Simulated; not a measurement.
# VCl2O (model structure): convergence and level of theory in optics, part 2 of 2

Aim: to see which settings the spectrum of VCl2O (model structure) depends on, and what each costs. The cell was made here by substitution or stacking, whether or not such a phase is known.

DFT, PBE+U, plane-wave PAW, default files, scalar-relativistic, independent-particle optical response without local fields.

So far. Step 4 (Sum at the mesh points, 18×18×1): The static polarisability stays at 3.70 Å and the least direct gap stays at 1.10 eV, in 52 % of the base run's time. Step 5 (Uniaxial strain, x +6.0 %): The static polarisability goes from 3.70 to 4.17 Å, the least direct gap goes from 1.10 to 0.869 eV, the onset goes from 1.16 to 1.01 eV and the strongest peak goes from 4.29 to 4.50 eV, in 76 % of the base run's time.

### 7. Spin-orbit coupling (continued)

The absorbance of the free sheet, E ∥ x has structure finer than the step of the table below, so its rows give means over 0.5 eV, whole bins alone (the curve runs from 0 to 10 eV). Peaks (eV: height): base run 1.95: 5.30, 2.95: 6.68, 4.30: 8.92, 4.75: 8.08, 5.85: 7.23, 6.30: 6.83, 9.40: 4.13; spin-orbit coupling 1.95: 5.28, 2.95: 6.65, 4.25: 8.87, 4.75: 8.04, 5.85: 7.20, 6.30: 6.82, 9.40: 4.12.

The runs together, line E ∥ x. The absorbance of the free sheet, E ∥ x by photon energy; means over each step:

| photon energy (eV) | base run (%) | spin-orbit coupling (%) |
| --- | --- | --- |
| 0.5 | 0 | 0 |
| 1.0 | 0.216 | 0.229 |
| 1.5 | 3.40 | 3.39 |
| 2.0 | 4.38 | 4.37 |
| 2.5 | 2.63 | 2.65 |
| 3.0 | 5.92 | 5.91 |
| 3.5 | 4.45 | 4.45 |
| 4.0 | 4.92 | 4.98 |
| 4.5 | 7.55 | 7.47 |
| 5.0 | 6.31 | 6.32 |
| 5.5 | 6.39 | 6.40 |
| 6.0 | 6.45 | 6.43 |
| 6.5 | 5.53 | 5.54 |
| 7.0 | 4.04 | 4.05 |
| 7.5 | 2.66 | 2.66 |
| 8.0 | 2.40 | 2.41 |
| 8.5 | 1.59 | 1.59 |
| 9.0 | 1.99 | 2.00 |
| 9.5 | 3.69 | 3.68 |

The static polarisability hardly moves (3.705 to 3.706 Å), the least direct gap stays at 1.10 eV, the onset goes from 1.16 to 1.15 eV and the strongest peak goes from 4.29 to 4.27 eV, at 6.4 times the base run's time.

### 8. Cutoff, 300 eV

The geometry of step 3 again, with the cutoff changed.

A check of the basis size.

This step: DFT, PBE+U, plane-wave PAW, default files, scalar-relativistic, independent-particle optical response without local fields.

input.yaml

```yaml
crystal:
  lattice:
    - [5.0447107702, 0.1002279413, 0.0]
    - [-2.5161561268, 2.4726759958, 0.0]
    - [0.0, 0.0, 18.32]
  atoms:
    - { symbol: V, position: [0.00022274, 0.5001259625, 0.5], spin: 2.0 }
    - { symbol: Cl, position: [0.0002227474, 0.0001257355, 0.4093658735] }
    - { symbol: Cl, position: [0.0002227326, 0.0001261895, 0.5906341265] }
    - { symbol: O, position: [0.50022274, 0.0001259625, 0.5] }
magnetization:
  spin_polarized: true
kpoints:
  mp_grid: { grid: [10, 10, 1] }
scf:
  occupations: { method: gaussian, width: 0.02 }
hamiltonian:
  xc: pbe
  pseudopotentials: { kind: paw }
  hubbard: [{ species: V, l: d, u_eff: 3.25 }]
basis:
  ecutwfc: 300
output:
  optics:
    e_range: [0, 10]
    de: 0.05
    sigma: 0.1
    nscf_kmesh: { grid: [18, 18, 1] }
    bands: { spectra_wanted_up_to: 10 }
```

A lower cutoff is cheaper; the question is how far the property drifts.

Launch:

```
dft run input.yaml --threads 4 --pin off --max-ram 8192MiB --backend cpu --events-out ev --progress --plain --runs-dir out
```

It took 62 s on 4 threads of Intel Xeon 6975P-C (Granite Rapids), shared host; peak memory 3.9 GiB; 4 min of CPU time.

This step gave:

| Quantity | Value |
| --- | --- |
| magnetization | 1.0000 μB |
| absolute magnetization | 1.483 μB |
| site moments | 0.8577, -0.03216, -0.03216, -0.1338 μB |
| static polarisability along x | 3.764 Å |
| onset (0.5 % absorbance, or the direct gap if higher) | 1.136 eV |
| strongest absorbance peak | 4.270 eV |
| peak absorbance | 8.938 % |
| least direct gap on the mesh | 1.080 eV |
| bands summed | 37 |
| spectra valid up to | 13.47 eV |
| program's estimate of the k-sum error in Im epsilon | 0.08 % |
| electrons in the f-sum | 16.54 |

The absorbance of the free sheet, E ∥ x has structure finer than the step of the table below, so its rows give means over 0.25 eV, whole bins alone (the curve runs from 0 to 10 eV). Peaks (eV: height): base run 1.950: 5.30, 2.950: 6.68, 4.300: 8.92, 4.750: 8.08, 5.850: 7.23, 6.300: 6.83, 9.400: 4.13; cutoff, 300 eV 1.900: 5.33, 2.950: 6.70, 4.250: 8.89, 4.700: 7.99, 5.850: 7.21, 9.400: 4.17.

The runs together, line E ∥ x. Table of absorbance of the free sheet, E ∥ x by photon energy; means over each step:

| photon energy (eV) | base run (%) | cutoff, 300 eV (%) |
| --- | --- | --- |
| 0.75 | 3.6e-5 | 1.0e-4 |
| 1.00 | 0.0780 | 0.113 |
| 1.25 | 1.36 | 1.59 |
| 1.50 | 3.65 | 3.79 |
| 1.75 | 4.53 | 4.63 |
| 2.00 | 4.82 | 4.73 |
| 2.25 | 2.73 | 2.62 |
| 2.50 | 2.35 | 2.38 |
| 2.75 | 4.33 | 4.47 |
| 3.00 | 6.38 | 6.37 |
| 3.25 | 5.48 | 5.42 |
| 3.50 | 4.39 | 4.33 |
| 3.75 | 3.74 | 3.71 |
| 4.00 | 4.22 | 4.40 |
| 4.25 | 8.13 | 8.24 |
| 4.50 | 6.90 | 6.75 |
| 4.75 | 7.71 | 7.64 |
| 5.00 | 5.96 | 5.83 |
| 5.25 | 5.91 | 5.84 |
| 5.50 | 6.39 | 6.45 |
| 5.75 | 6.80 | 6.79 |
| 6.00 | 6.20 | 6.21 |
| 6.25 | 6.53 | 6.45 |
| 6.50 | 5.38 | 5.36 |
| 6.75 | 4.52 | 4.47 |
| 7.00 | 4.06 | 4.06 |
| 7.25 | 3.36 | 3.29 |
| 7.50 | 2.56 | 2.53 |
| 7.75 | 2.51 | 2.49 |
| 8.00 | 2.46 | 2.54 |
| 8.25 | 1.94 | 1.93 |
| 8.50 | 1.59 | 1.54 |
| 8.75 | 1.38 | 1.35 |
| 9.00 | 1.82 | 1.81 |
| 9.25 | 3.37 | 3.46 |
| 9.50 | 3.85 | 3.88 |
| 9.75 | 3.32 | 3.31 |

The static polarisability goes from 3.70 to 3.76 Å, the least direct gap goes from 1.10 to 1.08 eV, the onset goes from 1.16 to 1.14 eV and the strongest peak goes from 4.29 to 4.27 eV, in 52 % of the base run's time.

### 9. Cost and result

Missteps, static runs and runs along another axis are left out of this table.

Times are for 4 threads of Intel Xeon 6975P-C (Granite Rapids), shared host. The series side by side:

| no. | run | static polarisability along x (Å) | least direct gap on the mesh (eV) | time | memory (GiB) |
| --- | --- | --- | --- | --- | --- |
| 1 | spectrum | 3.705 | 1.103 | 2 min | 4.0 |
| 2 | sum at the mesh points, 18×18×1 (k not converged) | 3.703 | 1.103 | 62 s | 4.0 |
| 3 | uniaxial strain, x +6.0 % | 4.169 | 0.8690 | 91 s | 4.4 |
| 4 | spin-orbit coupling | 3.706 | 1.101 | 13 min | 6.0 |
| 5 | cutoff, 300 eV | 3.764 | 1.080 | 62 s | 3.9 |

### 10. What came out

| Quantity | Value |
| --- | --- |
| static polarisability along x | 3.70 Å |
| onset (0.5 % absorbance, or the direct gap if higher) | 1.16 eV |
| strongest absorbance peak | 4.29 eV |
| peak absorbance | 8.94 % |

**Reading.** The static polarisability, missteps apart, moves most in “uniaxial strain, x +6.0 %” (+13 %) and “cutoff, 300 eV” (+2 %). It changes by under 1 % in “sum at the mesh points, 18×18×1” and “spin-orbit coupling”. In the base run the highest peak of the absorbance is 8.9 % of normally incident light, at 4.29 eV (E ∥ x, up to 10 eV). Across the runs of step 9 the static polarisability along x runs from 3.70 Å (sum at the mesh points, 18×18×1 (k not converged)) to 4.17 Å (uniaxial strain, x +6.0 %), while the wall time spans a factor of 12. Excitons and phonon-assisted transitions are missing, and so are local fields. In the base run ε includes the program's bounded estimate of what the bands above those summed add. The magnetic state comes from one start and need not be the lowest. In the base run the cell is 18.3 Å high, and the in-plane polarisability is (ε − 1) times that height over 4π; a run in another cell uses its own height.

[Logs are printed without paths, hosts, clocks, repeated set-up lines and the standing remarks that a program may print on its own settings, such as how far it seeks lower states.]

[Hosts, paths, dates, database ids (printed as entryN), source tags and the programs' standing remarks are cut or masked in the printed files.]
